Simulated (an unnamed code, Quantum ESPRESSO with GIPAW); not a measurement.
# 1H and 23Na NMR of NaOH, calculated

What would the 1H NMR spectrum of NaOH look like, and which site gives which line?

Main program and level: Quantum ESPRESSO with GIPAW 8.0dev (patched build); DFT, PBEsol, plane-wave PAW (pslibrary 1.0.0 recipes), scalar-relativistic, GIPAW; a patched development version of the program.

## Step 1: Starting point

The structure is orthorhombic, space group Pbcm (No. 57). Conventional cell: a = 3.126 Å, b = 5.867 Å, c = 6.104 Å, α = 90.00°, β = 90.00°, γ = 90.00°. Nearest to Na lie 6 O at 2.33 to 2.52 Å and 4 H at 2.37 to 2.39 Å. Nearest to O lie 3 H at 0.98 to 2.42 Å and 6 Na at 2.33 to 2.52 Å. H has 3 O at 0.98 to 2.42 Å and 4 Na at 2.37 to 2.39 Å nearest. Farther neighbours and most contacts between anions are not listed.

The cell is a computed entry of the Materials Project; it need not be the form that is stable at ambient conditions.

This structure had its atoms relaxed beforehand (DFT, PBEsol, plane-wave PAW (pslibrary 1.0.0 recipes), Quantum ESPRESSO with GIPAW), starting from the database entry, since shieldings follow bond lengths closely.

## Step 2: The SCF step

GIPAW is a response on top of the ground state, so the wavefunctions come first. Their errors pass straight into the induced current, hence the tight threshold. No empty states are asked for: the response is solved without them. The mesh has a spacing of 0.36 Å⁻¹ at most. The PAW files were made with ld1.x from the pslibrary 1.0.0 recipes, with GIPAW reconstruction switched on.

Input file scf.in:

```
&control
  calculation = 'scf'
  prefix = 'x'
  outdir = './tmp/'
  pseudo_dir = './'
/
&system
  ibrav = 0
  nat = 12
  ntyp = 3
  ecutwfc = 75
  ecutrho = 450
  nbnd = 32
/
&electrons
  conv_thr = 1.0d-10
  mixing_beta = 0.7
  electron_maxstep = 100
/
ATOMIC_SPECIES
  Na 22.990 Na.pbesol-spn-kjpaw_psl.1.0.0-gipaw.UPF
  O 15.999 O.pbesol-n-kjpaw_psl.1.0.0-gipaw.UPF
  H 1.008 H.pbesol-kjpaw_psl.1.0.0-gipaw.UPF
CELL_PARAMETERS angstrom
  3.12594678 0.00000000 0.00000000
  0.00000000 5.86711262 0.00000000
  0.00000000 0.00000000 6.10433792
ATOMIC_POSITIONS crystal
  Na 0.84107580 0.25000000 0.50000000
  Na 0.15892420 0.75000000 0.00000000
  Na 0.15892420 0.75000000 0.50000000
  Na 0.84107580 0.25000000 0.00000000
  O 0.70512600 0.92756419 0.25000000
  O 0.29487400 0.07243581 0.75000000
  O 0.70512600 0.57243581 0.75000000
  O 0.29487400 0.42756419 0.25000000
  H 0.44730538 0.02268569 0.25000000
  H 0.55269462 0.97731431 0.75000000
  H 0.44730538 0.47731431 0.75000000
  H 0.55269462 0.52268569 0.25000000
K_POINTS automatic
  6 3 3 1 1 1
```

The run is started by

```bash
$ mpirun -np 4 pw.x -nk 4 -in scf.in > scf.out
```

Output:

```text
using ibrav=0 with symmetry is DISCOURAGED, use correct ibrav instead

     bravais-lattice index     =            0
     lattice parameter (alat)  =       5.9072  a.u.
     unit-cell volume          =     755.5117 (a.u.)^3
     number of atoms/cell      =           12
     number of atomic types    =            3
     number of electrons       =        64.00
     number of Kohn-Sham states=           32
     kinetic-energy cutoff     =      75.0000  Ry
     charge density cutoff     =     450.0000  Ry
     scf convergence threshold =      1.0E-10
     mixing beta               =       0.7000
     number of iterations used =            8  plain     mixing
     Exchange-correlation= SLA-PW-PSX-PSC
                           (   1   4  10   8   0   0   0)
[...]
Na                9.00    22.99000     Na( 1.00)
     O                 6.00    15.99900     O ( 1.00)
     H                 1.00     1.00800     H ( 1.00)

      8 Sym. Ops., with inversion, found ( 6 have fractional translation)
[...]
number of k points=    12
[...]
Dense  grid:   121793 G-vectors     FFT dimensions: (  40,  80,  80)

     Smooth grid:    66347 G-vectors     FFT dimensions: (  36,  64,  64)

     Initial potential from superposition of free atoms

     starting charge      63.9742, renormalised to      64.0000
     Starting wfcs are   40 randomized atomic wfcs

     Self-consistent Calculation

     iteration #  1     ecut=    75.00 Ry     beta= 0.70
     Davidson diagonalization with overlap
     ethr =  1.00E-02,  avg # of iterations =  2.0

     total energy              =    -602.47963147 Ry
     estimated scf accuracy    <       2.08302312 Ry

     iteration #  2     ecut=    75.00 Ry     beta= 0.70
     Davidson diagonalization with overlap
     ethr =  3.25E-03,  avg # of iterations =  5.8

     total energy              =    -603.38608917 Ry
     estimated scf accuracy    <       2.08983511 Ry

     iteration #  3     ecut=    75.00 Ry     beta= 0.70
     Davidson diagonalization with overlap
     ethr =  3.25E-03,  avg # of iterations =  2.0

     total energy              =    -603.17657227 Ry
     estimated scf accuracy    <       0.49859959 Ry

[...]
total energy              =    -603.69062813 Ry
[...]
iteration # 21     ecut=    75.00 Ry     beta= 0.70
     Davidson diagonalization with overlap
     ethr =  1.33E-11,  avg # of iterations =  5.5

     total energy              =    -603.69062813 Ry
     estimated scf accuracy    <          7.0E-10 Ry

     iteration # 22     ecut=    75.00 Ry     beta= 0.70
     Davidson diagonalization with overlap
     ethr =  1.09E-12,  avg # of iterations =  9.7

     End of self-consistent calculation
     [one-electron energies left out]

!    total energy              =    -603.69062813 Ry
     total all-electron energy =     -1901.672140 Ry
     estimated scf accuracy    <          6.4E-11 Ry

     The total energy is the sum of the following terms:
     one-electron contribution =    -310.30827023 Ry
     hartree contribution      =     184.67450844 Ry
     xc contribution           =     -90.34305817 Ry
     ewald contribution        =    -294.00952005 Ry
     one-center paw contrib.   =     -93.70428813 Ry

     convergence has been achieved in  22 iterations
[...]
JOB DONE.
```

Run time: 35 s. Hardware: 4 MPI ranks of Arm Neoverse V2, shared host; peak memory 0.62 GiB; 2.3 min of CPU time.

It converged in 22 cycles to an estimated accuracy of 6e-11 Ry, on 12 irreducible k-points.

## Step 3: GIPAW: job nmr

The job finds the current that a weak uniform field induces (applied as a long wave, q_gipaw) and the field that this current makes at each nucleus. On atoms with p or d valence electrons much of the paramagnetic part arises close to the nucleus, where the PAW partial waves rebuild the true states. pawproj makes the reconstruction use the PAW data sets' own projectors.

Input file nmr.in:

```
&inputgipaw
  job = 'nmr'
  prefix = 'x'
  tmp_dir = './tmp/'
  restart_mode = 'from_scratch'
  verbosity = 'low'
  q_gipaw = 0.01
  spline_ps = .true.
  conv_threshold = 1.0d-11
  use_nmr_macroscopic_shape = .false.
  pawproj(1) = .true.
  pawproj(2) = .true.
  pawproj(3) = .true.
/
```

The run is started by

```bash
$ mpirun -np 4 gipaw.x -in nmr.in > nmr.out
```

Output:

```text
[banner, memory and clock lines left out]
[a note of our patched build left out]

     Parallelizing q-star over 1 images

     IMPORTANT: XC functional enforced from input :
     Exchange-correlation= PBESOL
                           (   1   4  10   8   0   0   0)
     Any further DFT definition will be discarded
     Please, verify this is what you really want

[...]
projs nearly linearly dependent: l=0  n1,n2= 1, 2  s=  0.99970544
[...]
alpha_pv=     97.3892 eV

     spline_ps is .false., expect some extrapolation errors

     q-space interpolation up to    90.00 Rydberg

     GIPAW job: nmr
     NMR macroscopic correction: no
[...]
Computing the magnetic susceptibility     isolve=0    ethr=  0.1000E-10
     Starting from scratch
     k-point #    1 of    12      pool #  1    cpu time:       0.6
[...]
End of magnetic susceptibility calculation

     f-sum rule (1st term):
           -51.3678          0.0000          0.0000
             0.0000        -51.3173          0.0000
             0.0000          0.0000        -51.2764

     f-sum rule (2nd term):
            -2.1769          0.0000          0.0000
             0.0000         -2.2223          0.0000
             0.0000          0.0000         -2.2677

     f-sum rule (should be   -53.5437):
           -53.5447          0.0000          0.0000
             0.0000        -53.5395          0.0000
             0.0000          0.0000        -53.5441

[... susceptibilities left out ...]
     Contributions to the NMR chemical shifts: -------------------------------

     Macroscopic shape contribution in ppm:                    0.00
             0.0000          0.0000          0.0000
             0.0000          0.0000          0.0000
             0.0000          0.0000          0.0000

     Core contribution in ppm:

     Atom  1  Na  pos: (  0.841076  0.469227  0.976398)  core sigma:         376.66
     Atom  2  Na  pos: (  0.158924  1.407681  0.000000)  core sigma:         376.66
     Atom  3  Na  pos: (  0.158924  1.407681  0.976398)  core sigma:         376.66
     Atom  4  Na  pos: (  0.841076  0.469227  0.000000)  core sigma:         376.66
     Atom  5  O   pos: (  0.705126  1.740952  0.488199)  core sigma:         270.50
     Atom  6  O   pos: (  0.294874  0.135955  1.464597)  core sigma:         270.50
     Atom  7  O   pos: (  0.705126  1.074409  1.464597)  core sigma:         270.50
     Atom  8  O   pos: (  0.294874  0.802498  0.488199)  core sigma:         270.50
     Atom  9  H   pos: (  0.447305  0.042579  0.488199)  core sigma:           0.00
     Atom 10  H   pos: (  0.552695  1.834328  1.464597)  core sigma:           0.00
     Atom 11  H   pos: (  0.447305  0.895875  1.464597)  core sigma:           0.00
     Atom 12  H   pos: (  0.552695  0.981033  0.488199)  core sigma:           0.00

     Bare contribution in ppm:

     Atom  1  Na  pos: (  0.841076  0.469227  0.976398)  bare sigma:         122.42
[...]
Atom  2  Na  pos: (  0.158924  1.407681  0.000000)  bare sigma:         122.42
[...]
Atom  3  Na  pos: (  0.158924  1.407681  0.976398)  bare sigma:         122.42
[...]
Atom  4  Na  pos: (  0.841076  0.469227  0.000000)  bare sigma:         122.42
[...]
Atom  5  O   pos: (  0.705126  1.740952  0.488199)  bare sigma:          68.93
[...]
Atom  6  O   pos: (  0.294874  0.135955  1.464597)  bare sigma:          68.93
[...]
Atom  7  O   pos: (  0.705126  1.074409  1.464597)  bare sigma:          68.93
[...]
Atom  8  O   pos: (  0.294874  0.802498  0.488199)  bare sigma:          68.93
[...]
Atom  9  H   pos: (  0.447305  0.042579  0.488199)  bare sigma:          21.33
[...]
Atom 10  H   pos: (  0.552695  1.834328  1.464597)  bare sigma:          21.33
[...]
Atom 11  H   pos: (  0.447305  0.895875  1.464597)  bare sigma:          21.33
[...]
Atom 12  H   pos: (  0.552695  0.981033  0.488199)  bare sigma:          21.33
[...]
Diamagnetic contribution in ppm:

     Atom  1  Na  pos: (  0.841076  0.469227  0.976398)  dia sigma:         108.07
[...]
Atom  2  Na  pos: (  0.158924  1.407681  0.000000)  dia sigma:         108.07
[...]
Atom  3  Na  pos: (  0.158924  1.407681  0.976398)  dia sigma:         108.07
[...]
Atom  4  Na  pos: (  0.841076  0.469227  0.000000)  dia sigma:         108.07
[...]
Atom  5  O   pos: (  0.705126  1.740952  0.488199)  dia sigma:          17.58
[...]
Atom  6  O   pos: (  0.294874  0.135955  1.464597)  dia sigma:          17.58
[...]
Atom  7  O   pos: (  0.705126  1.074409  1.464597)  dia sigma:          17.58
[...]
Atom  8  O   pos: (  0.294874  0.802498  0.488199)  dia sigma:          17.58
[...]
Atom  9  H   pos: (  0.447305  0.042579  0.488199)  dia sigma:           1.03
[...]
Atom 10  H   pos: (  0.552695  1.834328  1.464597)  dia sigma:           1.03
[...]
Atom 11  H   pos: (  0.447305  0.895875  1.464597)  dia sigma:           1.03
[...]
Atom 12  H   pos: (  0.552695  0.981033  0.488199)  dia sigma:           1.03
[...]
Paramagnetic contribution in ppm:

     Atom  1  Na  pos: (  0.841076  0.469227  0.976398)  para sigma:         569.87
[...]
Atom  2  Na  pos: (  0.158924  1.407681  0.000000)  para sigma:         569.87
[...]
Atom  3  Na  pos: (  0.158924  1.407681  0.976398)  para sigma:         569.87
[...]
Atom  4  Na  pos: (  0.841076  0.469227  0.000000)  para sigma:         569.87
[...]
Atom  5  O   pos: (  0.705126  1.740952  0.488199)  para sigma:         104.69
[...]
Atom  6  O   pos: (  0.294874  0.135955  1.464597)  para sigma:         104.69
[...]
Atom  7  O   pos: (  0.705126  1.074409  1.464597)  para sigma:         104.69
[...]
Atom  8  O   pos: (  0.294874  0.802498  0.488199)  para sigma:         104.69
[...]
Atom  9  H   pos: (  0.447305  0.042579  0.488199)  para sigma:           0.00
[...]
Atom 10  H   pos: (  0.552695  1.834328  1.464597)  para sigma:           0.00
[...]
Atom 11  H   pos: (  0.447305  0.895875  1.464597)  para sigma:           0.00
[...]
Atom 12  H   pos: (  0.552695  0.981033  0.488199)  para sigma:           0.00
[...]
Paramagnetic US occ-occ contribution in ppm:

     Atom  1  Na  pos: (  0.841076  0.469227  0.976398)  para_oo sigma:          -2.20
[...]
Atom  2  Na  pos: (  0.158924  1.407681  0.000000)  para_oo sigma:          -2.20
[...]
Atom  3  Na  pos: (  0.158924  1.407681  0.976398)  para_oo sigma:          -2.20
[...]
Atom  4  Na  pos: (  0.841076  0.469227  0.000000)  para_oo sigma:          -2.20
[...]
Atom  5  O   pos: (  0.705126  1.740952  0.488199)  para_oo sigma:          -0.73
[...]
Atom  6  O   pos: (  0.294874  0.135955  1.464597)  para_oo sigma:          -0.73
[...]
Atom  7  O   pos: (  0.705126  1.074409  1.464597)  para_oo sigma:          -0.73
[...]
Atom  8  O   pos: (  0.294874  0.802498  0.488199)  para_oo sigma:          -0.73
[...]
Atom  9  H   pos: (  0.447305  0.042579  0.488199)  para_oo sigma:           0.00
[...]
Atom 10  H   pos: (  0.552695  1.834328  1.464597)  para_oo sigma:           0.00
[...]
Atom 11  H   pos: (  0.447305  0.895875  1.464597)  para_oo sigma:           0.00
[...]
Atom 12  H   pos: (  0.552695  0.981033  0.488199)  para_oo sigma:           0.00
[...]
Paramagnetic US L_R Q_R contribution in ppm:

     Atom  1  Na  pos: (  0.841076  0.469227  0.976398)  para_lq sigma:        -662.36
[...]
Atom  2  Na  pos: (  0.158924  1.407681  0.000000)  para_lq sigma:        -662.36
[...]
Atom  3  Na  pos: (  0.158924  1.407681  0.976398)  para_lq sigma:        -662.36
[...]
Atom  4  Na  pos: (  0.841076  0.469227  0.000000)  para_lq sigma:        -662.36
[...]
Atom  5  O   pos: (  0.705126  1.740952  0.488199)  para_lq sigma:        -214.89
[...]
Atom  6  O   pos: (  0.294874  0.135955  1.464597)  para_lq sigma:        -214.89
[...]
Atom  7  O   pos: (  0.705126  1.074409  1.464597)  para_lq sigma:        -214.89
[...]
Atom  8  O   pos: (  0.294874  0.802498  0.488199)  para_lq sigma:        -214.89
[...]
Atom  9  H   pos: (  0.447305  0.042579  0.488199)  para_lq sigma:           0.00
[...]
Atom 10  H   pos: (  0.552695  1.834328  1.464597)  para_lq sigma:           0.00
[...]
Atom 11  H   pos: (  0.447305  0.895875  1.464597)  para_lq sigma:           0.00
[...]
Atom 12  H   pos: (  0.552695  0.981033  0.488199)  para_lq sigma:           0.00
[...]
Total NMR chemical shifts in ppm: ---------------------------------------
     (adopting the Simpson convention for anisotropy and asymmetry)-----------

     Atom  1  Na  pos: (  0.841076  0.469227  0.976398)  Total sigma:         512.44
           508.9320         -0.0000         -0.0000
            -0.0000        512.0991         -2.9844
            -0.0000         -1.6346        516.2956

     Na      1    anisotropy:      7.31    eta:    0.4400
[...]
Atom  2  Na  pos: (  0.158924  1.407681  0.000000)  Total sigma:         512.44
[... its tensor is left out ...]
     Atom  3  Na  pos: (  0.158924  1.407681  0.976398)  Total sigma:         512.44
[... its tensor is left out ...]
     Atom  4  Na  pos: (  0.841076  0.469227  0.000000)  Total sigma:         512.44
[... its tensor is left out ...]
     Atom  5  O   pos: (  0.705126  1.740952  0.488199)  Total sigma:         246.08
           263.9358        -16.9099          0.0000
           -15.6961        251.3537          0.0000
             0.0000          0.0000        222.9405

     O       5    anisotropy:     43.56    eta:    0.5932
[...]
Atom  6  O   pos: (  0.294874  0.135955  1.464597)  Total sigma:         246.08
[... its tensor is left out ...]
     Atom  7  O   pos: (  0.705126  1.074409  1.464597)  Total sigma:         246.08
[... its tensor is left out ...]
     Atom  8  O   pos: (  0.294874  0.802498  0.488199)  Total sigma:         246.08
[... its tensor is left out ...]
     Atom  9  H   pos: (  0.447305  0.042579  0.488199)  Total sigma:          22.36
            28.1445         -6.8679         -0.0000
            -6.5781         22.8316         -0.0000
            -0.0000          0.0000         16.1124

     H       9    anisotropy:     15.53    eta:    0.2073
[...]
Atom 10  H   pos: (  0.552695  1.834328  1.464597)  Total sigma:          22.36
[... its tensor is left out ...]
     Atom 11  H   pos: (  0.447305  0.895875  1.464597)  Total sigma:          22.36
[... its tensor is left out ...]
     Atom 12  H   pos: (  0.552695  0.981033  0.488199)  Total sigma:          22.36
[... its tensor is left out ...]
```

The job ended after 6.8 min (4 MPI ranks; peak memory 0.41 GiB; 27 min of CPU time).

The f-sum rule is met to 0.0042 of 53.5 (0.008 %). Converged shieldings require that this miss be small, but a small miss does not prove them.

From the symmetric part of each tensor, with principal values σ11 ≤ σ22 ≤ σ33: σ_iso is their mean, the span is σ33 − σ11 and the skew 3(σ_iso − σ22)/span. (gipaw.x prints an anisotropy in another convention.)

```csv
site,atom no.,atoms in cell,σ_iso (ppm),span (ppm),skew
Na,1,4,512.4,8.4,0.49
O,5,4,246.1,52.2,0.34
H,9,4,22.36,16.60,0.74
```

The macroscopic shape term is switched off. For a spherical sample the valence susceptibility of this run would add about 8 ppm to every site, a rough estimate, since the susceptibility converges slowly and lacks part of the PAW terms. Differences within the crystal don't depend on it, but shieldings of different compounds can't be compared to better than a few ppm without it.

In this run the largest span is that of O (site symmetry m), with principal values 222.9, 240.2 and 275.1 ppm. On O the most shielded direction lies along its short bond to H. On H the most shielded direction lies along its short bond to O.

(Continued in part 2 of 2.)

[Banner, clock, file and message-heading lines were taken out of the pw.x and gipaw.x logs.]

[Logs are printed without paths, hosts, clocks, repeated set-up lines and the standing remarks that a program may print on its own settings, such as how far it seeks lower states.]

[Hosts, paths, dates, database ids (printed as entryN), source tags and the programs' standing remarks are cut or masked in the printed files.]

[Where no reference line passes its bar on scatter, no shift is given, so a measured shift of this compound may stand uncompared.]
